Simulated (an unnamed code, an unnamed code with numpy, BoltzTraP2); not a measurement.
# Fluorine: gap and masses at several levels of theory

Aim: how much do the gap and the masses of Fluorine depend on the level of theory, and what does each level cost?

Calculated with the unnamed code; DFT PBEsol, scalar-relativistic, plane waves, PAW, in the first sound run; inputs show where later runs differ.

## (1) Starting point

It takes space group C2/m (No. 12, monoclinic). Conventional cell: a = 5.500 Å, b = 3.280 Å, c = 7.284 Å, α = 90.00°, β = 102.17°, γ = 90.00°. Nearest to F lie 1 F at 1.44 Å. Nearest to F lie 1 F at 1.45 Å.

## (2) Run at the given cell

The cell keeps its given size, so that the results do not carry the functional's error in volume. The ions relax in it.

File input.yaml:

```yaml
crystal:
  lattice:
    - [2.75, -1.64, 0.0]
    - [2.75, 1.64, 0.0]
    - [-1.536012, 0.0, 7.120017]
  atoms:
    - { symbol: F, position: [0.0504, 0.0504, 0.0996] }
    - { symbol: F, position: [0.9496, 0.9496, 0.9004] }
    - { symbol: F, position: [0.505, 0.505, 0.6] }
    - { symbol: F, position: [0.495, 0.495, 0.4] }
kpoints:
  mp_grid: { grid: [10, 10, 4] }
hamiltonian:
  xc: pbesol
scf:
  occupations: { method: gaussian, width: 0.02 }
output:
  forces: true
  stress: true
  eigenvalues: true
  populations: true
  write_density: true
  write_potential: true
  elf: true
  volumetric_format: npy
relax:
  adjacent_minimum: "off"
  f_tol: 0.001
  max_steps: 60
```

Launch:

```bash
> dft run input.yaml --threads 2 --pin off --max-ram 5120MiB --backend cpu --events-out ev --progress --plain --runs-dir out
```

Numbers of over 12 decimals in the logs are rounded to 6 here.

Output:

```text
[...]
atoms:
    - { symbol: F, position: [0.062856, 0.062856, 0.094213] }
    - { symbol: F, position: [0.937144, 0.937144, 0.905787] }
    - { symbol: F, position: [0.499713, 0.499713, 0.596109] }
    - { symbol: F, position: [0.500287, 0.500287, 0.403891] }
--- Löwdin populations: 4 sites ---
  site symbol       q [e]
     0      F      6.9829
     1      F      6.9829
     2      F      6.9835
     3      F      6.9835
  spilling = 0.002397 (of n_electrons = 28.000000)
[key lines of the parts left out:]
SCF converged after 4 iterations
Free energy (F): -3190.617865 eV
Fermi energy:    -2.045536 eV
P = ⅓ Tr σ = 0.3266 GPa (3.266 kbar)
```

Elapsed: 23 s, on 2 threads of Arm Neoverse V2, shared host; peak memory 0.39 GiB.

Step by step:

```tsv
step	energy less that of the first step (eV)	largest force component (eV/Å)
1	0.0000	1.3985
2	-0.0480	0.6625
3	-0.0594	0.2639
4	-0.0602	0.0572
5	-0.0607	0.0032
6	-0.0607	0.0247
7	-0.0607	0.0011
8	-0.0607	0.0010
9	-0.0607	0.0004
```

The run keeps the 4 symmetry operations that it works with, so distortions that break them were not tested.

The atoms that moved most (Å):

```tsv
atom	dx	dy	dz	length
F1	0.077	0.000	-0.038	0.086
F2	-0.077	0.000	0.038	0.086
F4	0.023	0.000	0.028	0.036
F3	-0.023	0.000	-0.028	0.036
```

This step gave:

```
free energy                         : -3190.6179 eV
pressure                            : 0.3266 GPa
energy per atom                     : -797.6545 eV
volume per atom                     : 16.06 Å³
VBM k                               : 0, 0, 0
CBM k                               : 0, 0, 0
gap on the ground-state mesh        : 2.830 eV
direct gap on the ground-state mesh : 2.830 eV
```

The relaxation ends 15 meV an atom lower, with a largest force component of 4.0e-4 eV/Å.

## (3) Effective masses

The curvature is taken from levels at small steps around each extremum, in 13 directions and at two step lengths.

File input.yaml:

```yaml
crystal:
  lattice:
    - [2.75, -1.64, 0.0]
    - [2.75, 1.64, 0.0]
    - [-1.536012, 0.0, 7.120017]
  atoms:
    - { symbol: F, position: [0.0628557908, 0.0628557908, 0.0942132704] }
    - { symbol: F, position: [0.9371442092, 0.9371442092, 0.9057867296] }
    - { symbol: F, position: [0.4997125422, 0.4997125422, 0.59610922] }
    - { symbol: F, position: [0.5002874578, 0.5002874578, 0.40389078] }
kpoints:
  mp_grid: { grid: [10, 10, 4] }
hamiltonian:
  xc: pbesol
scf:
  occupations: { method: gaussian, width: 0.01 }
  n_extra_bands: 10
output:
  eigenvalues: true
  eigenstates:
    kpoints:
      - [0.0, 0.0, 0.0]
      - [0.003501409, 0.003501409, -0.001955711]
      - [-0.002088113, 0.002088113, 0.0]
      - [0.0, 0.0, 0.009065487]
      - [0.000999351, 0.003952389, -0.001382897]
      - [0.003952389, 0.000999351, -0.001382897]
      - [0.00247587, 0.00247587, 0.005027371]
      - [0.00247587, 0.00247587, -0.007793164]
      [... 151 more points cut here ...]
checkpoint:
  read: start.run
  write: ck
  compress: false
  write_wavefunctions: false
  write_every: 100000
```

Output:

```text
Warning: checkpoint.read: basis.xc_grid differs: saved 2, current 1 (points along each axis for each point of the dense box; where the key is left out runs that use forces, runs that use the stress, dielectric runs by a finite field, finite-displacement phonons, runs of phonons.displacement_patterns under a GGA or a meta-GGA, phonons by method: dfpt, dielectric runs by the response, runs on support functions, runs on [...]
[...]
--- Band table (eV; the first three rows and the last of 117) ---
  k-point 0: bands = [... 10 lower, -3.6668, -3.6660, -3.5557, -3.4607, -0.6303, 0.4171, 5.5576, 7.6580, ... 6 higher]
  k-point 1: bands = [... 10 lower, -3.6589, -3.6358, -3.5675, -3.4884, -0.4820, 0.2544, 5.7784, 7.0985, ... 6 higher]
  k-point 2: bands = [... 10 lower, -3.6482, -3.5834, -3.5791, -3.5432, -0.1229, -0.1190, 6.3273, 6.3692, ... 6 higher]
  k-point 116: bands = [... 10 lower, -4.0134, -3.9734, -3.6516, -3.6386, 0.0024, 0.0305, 10.1877, 10.3486, ... 6 higher]
[key lines of the parts left out:]
SCF converged after 2 iterations
Free energy (F): -3190.618147 eV
Fermi energy:    -2.045475 eV
```

Run time: 5 s. Hardware: 2 threads; peak memory 0.38 GiB.

This step gave:

```
free energy                     : -3190.6181 eV
gap                             : 2.830 eV
least direct gap at the extrema : 2.830 eV
```

Principal masses from central differences at 0.008 and 0.03 1/Å; none where several bands meet, where no mass tensor could be fitted or where the gap at the point is too small for a parabola; further search points (duplicates, points on the flank of a listed extremum, points without a mass tensor) are left out. Band extrema:

```tsv
band	point	k1	k2	k3	valleys in the zone	degeneracy	E - E_VBM (eV)	direct gap there (eV)	m1 (m_e)	m2 (m_e)	m3 (m_e)	DOS mass of one valley (m_e)	conductivity mass (m_e)	non-parabolicity (1/eV)
conduction	Γ	0	0	0	1	1	2.83	2.83	1.17	3.67	4.36	2.66	2.22	-
valence	Γ	0	0	0	1	1	0	2.83	-	-	-	-	-	-
```

The refined gap is 2.830 eV, within a few meV of the value on the ground-state mesh.

## (4) Self-consistent run, r2SCAN

The same cell under r2SCAN, with the cutoff that its files recommend.

This step: DFT r2SCAN, scalar-relativistic, plane waves, PAW (unnamed code).

input.yaml, the sections that differ from step 3:

```yaml
hamiltonian:
  xc: r2scan
scf:
  occupations: { method: gaussian, width: 0.01 }
output:
  forces: true
  stress: true
  eigenvalues: true
  populations: true
# crystal, kpoints: as in step 3
# checkpoint: removed
```

Output:

```text
[...]
Crystal: 4 atoms, lattice volume = 64.223 Å³
Basis set: ecut = 500 eV, 1619 PW (Γ), exchange–correlation on 96×96×216 points (64 copies of the dense FFT grid, shifted against one another)
Bands: 18, of which v1, the nominal top of the filled ones, is band 14 counted from 1 (13 counted from 0)
Symmetry: 4 space group operations
[...]
k-points: 117 of 400
[...]
k-point 2: bands = [... 10 lower, -4.3757, -4.3149, -4.3088, -4.2760, 0.1202, 0.1214, 6.6582, 6.7110]
  k-point 116: bands = [... 10 lower, -4.7285, -4.6861, -4.3799, -4.3693, 0.2509, 0.2784, 10.5338, 10.7017]
--- Löwdin populations: 4 sites ---
  site symbol       q [e]
     0      F      6.9834
     1      F      6.9834
     2      F      6.9839
     3      F      6.9839
  spilling = 0.002336 (of n_electrons = 28.000000)
[key lines of the parts left out:]
SCF converged after 6 iterations
Free energy (F): -3227.593291 eV
Fermi energy:    -2.305581 eV
P = ⅓ Tr σ = -0.5719 GPa (-5.719 kbar)
```

The job ended after 7.4 s (2 threads; peak memory 0.53 GiB).

Numbers from this step:

```yaml
free_energy: -3227.5933 eV
pressure: -0.5719 GPa
energy_per_atom: -806.8983 eV
gap_on_the_ground_state_mesh: 3.776 eV
direct_gap_on_the_ground_state_mesh: 3.776 eV
```

At this level the gap is 3.78 eV on the k-mesh of the self-consistent run, which can miss the band edges.

## (5) Curvature at the band edges, r2SCAN

The geometry of step 3 again, with the functional and the cutoff changed.

input.yaml, the sections that differ from step 4:

```yaml
scf:
  occupations: { method: gaussian, width: 0.01 }
  n_extra_bands: 10
output:
  eigenvalues: true
  eigenstates:
    kpoints:
      - [0.0, 0.0, 0.0]
      - [0.003501409, 0.003501409, -0.001955711]
      - [-0.002088113, 0.002088113, 0.0]
      - [0.0, 0.0, 0.009065487]
      - [0.000999351, 0.003952389, -0.001382897]
      - [0.003952389, 0.000999351, -0.001382897]
      - [0.00247587, 0.00247587, 0.005027371]
      - [0.00247587, 0.00247587, -0.007793164]
      [... 151 more points cut here ...]
checkpoint:
  read: start.run
  write: ck
  compress: false
  write_wavefunctions: false
  write_every: 100000
# crystal, kpoints, hamiltonian: as in step 4
```

Total energies of two functionals don't compare. The cutoff isn't typed and follows the default for these files.

Output:

```text
[...]
Crystal: 4 atoms, lattice volume = 64.223 Å³
Basis set: ecut = 500 eV, 1619 PW (Γ), exchange–correlation on 96×96×216 points (64 copies of the dense FFT grid, shifted against one another)
Bands: 24, of which v1, the nominal top of the filled ones, is band 14 counted from 1 (13 counted from 0)
[... 1 set-up line as in the run before ...]
[...]
k-points: 117 of 400
[...]
--- Band table (eV; the first three rows and the last of 117) ---
  k-point 0: bands = [... 10 lower, -4.3949, -4.3948, -4.2879, -4.1936, -0.4177, 0.6987, 5.8563, 8.0034, ... 6 higher]
  k-point 1: bands = [... 10 lower, -4.3871, -4.3654, -4.2997, -4.2213, -0.2619, 0.5226, 6.0895, 7.4525, ... 6 higher]
  k-point 2: bands = [... 10 lower, -4.3758, -4.3149, -4.3089, -4.2760, 0.1201, 0.1213, 6.6581, 6.7109, ... 6 higher]
  k-point 116: bands = [... 10 lower, -4.7285, -4.6861, -4.3799, -4.3694, 0.2509, 0.2783, 10.5337, 10.7016, ... 6 higher]
[key lines of the parts left out:]
SCF converged after 2 iterations
Free energy (F): -3227.593291 eV
Fermi energy:    -2.305632 eV
```

Elapsed: 11 s, on 2 threads; peak memory 0.5 GiB.

This step gave:

```
gap                             : 3.776 eV
least direct gap at the extrema : 3.776 eV
```

Principal masses from central differences at 0.008 and 0.03 1/Å; none where several bands meet, where no mass tensor could be fitted or where the gap at the point is too small for a parabola; further search points (duplicates, points on the flank of a listed extremum, points without a mass tensor) are left out. Band extrema:

```tsv
band	point	k1	k2	k3	valleys in the zone	degeneracy	E - E_VBM (eV)	direct gap there (eV)	m1 (m_e)	m2 (m_e)	m3 (m_e)	DOS mass of one valley (m_e)	conductivity mass (m_e)	non-parabolicity (1/eV)
conduction	Γ	0	0	0	1	1	3.776	3.776	1.15	3.91	4.68	2.76	2.24	-
valence	Γ	0	0	0	1	1	0	3.776	-	-	-	-	-	-
```

The gap goes from 2.83 eV at the first level to 3.78 eV.

## (6) Ground state, BLYP

This step: DFT BLYP, scalar-relativistic, plane waves, PAW (unnamed code).

input.yaml, the sections that differ from step 5:

```yaml
hamiltonian:
  xc: blyp
scf:
  occupations: { method: gaussian, width: 0.01 }
output:
  forces: true
  stress: true
  eigenvalues: true
  populations: true
# crystal, kpoints: as in step 5
# checkpoint: removed
```

Output:

```text
[...]
Crystal: 4 atoms, lattice volume = 64.223 Å³
Basis set: ecut = 420 eV, 1289 PW (Γ), exchange–correlation on 48×48×100 points (8 copies of the dense FFT grid, shifted against one another)
Bands: 18, of which v1, the nominal top of the filled ones, is band 14 counted from 1 (13 counted from 0)
[... 1 set-up line as in the run before ...]
[...]
k-points: 117 of 400
[...]
k-point 2: bands = [... 10 lower, -3.6490, -3.5855, -3.5798, -3.5459, 0.0096, 0.0117, 6.3413, 6.3893]
  k-point 116: bands = [... 10 lower, -4.0153, -3.9732, -3.6524, -3.6418, 0.1412, 0.1679, 10.2155, 10.3764]
--- Löwdin populations: 4 sites ---
  site symbol       q [e]
     0      F      6.9833
     1      F      6.9833
     2      F      6.9840
     3      F      6.9840
  spilling = 0.002337 (of n_electrons = 28.000000)
[key lines of the parts left out:]
SCF converged after 6 iterations
Free energy (F): -3231.929931 eV
Fermi energy:    -1.990054 eV
P = ⅓ Tr σ = 3.4966 GPa (34.966 kbar)
```

Run time: 2.7 s. Hardware: 2 threads; peak memory 0.37 GiB.

Numbers from this step:

```
free energy                         : -3231.9299 eV
pressure                            : 3.497 GPa
energy per atom                     : -807.9825 eV
gap on the ground-state mesh        : 2.944 eV
direct gap on the ground-state mesh : 2.944 eV
```

Against step 4 (now BLYP and cutoff 420 eV), the gap on the ground-state mesh goes from 3.78 to 2.94 eV.

## (7) Curvature at the band edges, BLYP

Against step 5, at the same geometry, the functional and the cutoff change.

input.yaml, the sections that differ from step 6:

```yaml
scf:
  occupations: { method: gaussian, width: 0.01 }
  n_extra_bands: 10
output:
  eigenvalues: true
  eigenstates:
    kpoints:
      - [0.0, 0.0, 0.0]
      - [0.003501409, 0.003501409, -0.001955711]
      - [-0.002088113, 0.002088113, 0.0]
      - [0.0, 0.0, 0.009065487]
      - [0.000999351, 0.003952389, -0.001382897]
      - [0.003952389, 0.000999351, -0.001382897]
      - [0.00247587, 0.00247587, 0.005027371]
      - [0.00247587, 0.00247587, -0.007793164]
      [... 151 more points cut here ...]
checkpoint:
  read: start.run
  write: ck
  compress: false
  write_wavefunctions: false
  write_every: 100000
# crystal, kpoints, hamiltonian: as in step 6
```

Output:

```text
[...]
Crystal: 4 atoms, lattice volume = 64.223 Å³
Basis set: ecut = 420 eV, 1289 PW (Γ), exchange–correlation on 48×48×100 points (8 copies of the dense FFT grid, shifted against one another)
Bands: 24, of which v1, the nominal top of the filled ones, is band 14 counted from 1 (13 counted from 0)
[... 1 set-up line as in the run before ...]
[...]
k-points: 117 of 400
[...]
--- Band table (eV; the first three rows and the last of 117) ---
  k-point 0: bands = [... 10 lower, -3.6682, -3.6682, -3.5571, -3.4621, -0.5180, 0.5714, 5.5665, 7.6507, ... 6 higher]
  k-point 1: bands = [... 10 lower, -3.6600, -3.6377, -3.5691, -3.4900, -0.3642, 0.4014, 5.7909, 7.1106, ... 6 higher]
  k-point 2: bands = [... 10 lower, -3.6489, -3.5856, -3.5796, -3.5460, 0.0098, 0.0115, 6.3413, 6.3893, ... 6 higher]
  k-point 116: bands = [... 10 lower, -4.0154, -3.9731, -3.6522, -3.6419, 0.1413, 0.1677, 10.2155, 10.3764, ... 6 higher]
[key lines of the parts left out:]
SCF converged after 2 iterations
Free energy (F): -3231.929931 eV
Fermi energy:    -1.990057 eV
```

Elapsed: 5 s, on 2 threads; peak memory 0.38 GiB; 9.8 s of CPU time.

This step gave:

```
gap                             : 2.944 eV
least direct gap at the extrema : 2.944 eV
```

Principal masses from central differences at 0.008 and 0.03 1/Å; none where several bands meet, where no mass tensor could be fitted or where the gap at the point is too small for a parabola; further search points (duplicates, points on the flank of a listed extremum, points without a mass tensor) are left out. Band extrema:

```tsv
band	point	k1	k2	k3	valleys in the zone	degeneracy	E - E_VBM (eV)	direct gap there (eV)	m1 (m_e)	m2 (m_e)	m3 (m_e)	DOS mass of one valley (m_e)	conductivity mass (m_e)	non-parabolicity (1/eV)
conduction	Γ	0	0	0	1	1	2.944	2.944	1.14	3.64	4.36	2.63	2.17	-
valence	Γ	0	0	0	1	1	0	2.944	-	-	-	-	-	-
```

The gap goes from 2.83 eV at the first level to 2.94 eV.

## (8) The levels side by side

This step: a comparison of the levels above (unnamed code with numpy post-processing).

Conductivity masses. Electrons: from the curvature at the edge. Holes: thermal values at 300 K, over all valleys and branches. CPU times add up the ground-state, band and mass runs of each level on shared hosts; where the first level's ground state is a relaxation, they do not compare like with like.

```tsv
level	gap (eV)	VBM	CBM	electron conductivity mass (mₑ)	hole conductivity mass (mₑ)	CPU (s)
PBEsol, PAW	2.830	Γ	Γ	2.22	8.93	81
r2SCAN, PAW	3.776	Γ	Γ	2.24	9.27	99
BLYP, PAW	2.944	Γ	Γ	2.17	8.88	41
```

## (9) What came out

| Item | Value |
| --- | --- |
| PBEsol, PAW | gap 2.83 eV, Γ to Γ, electron conductivity mass 2.22 mₑ |
| r2SCAN, PAW | gap 3.78 eV, Γ to Γ, electron conductivity mass 2.24 mₑ |
| BLYP, PAW | gap 2.94 eV, Γ to Γ, electron conductivity mass 2.17 mₑ |

In words: The electron mass moves less than the gap (2.2 to 2.2 mₑ), so the choice among these levels matters little for it. At the common cell the levels leave pressures from -0.6 to 3.5 GPa; each relaxed on its own would give another gap. Every level here is semilocal, and such functionals tend to give gaps that are too small, so their spread is no measure of the error. All levels share one cell, so the differences come from the level of theory, with the cutoffs and files that go with it.

[Launcher and loader lines and one remark on files are left out of these logs.]

[Logs are printed without paths, hosts, clocks, repeated set-up lines and the standing remarks that a program may print on its own settings, such as how far it seeks lower states.]

[Hosts, paths, dates, database ids (printed as entryN), source tags and the programs' standing remarks are cut or masked in the printed files.]
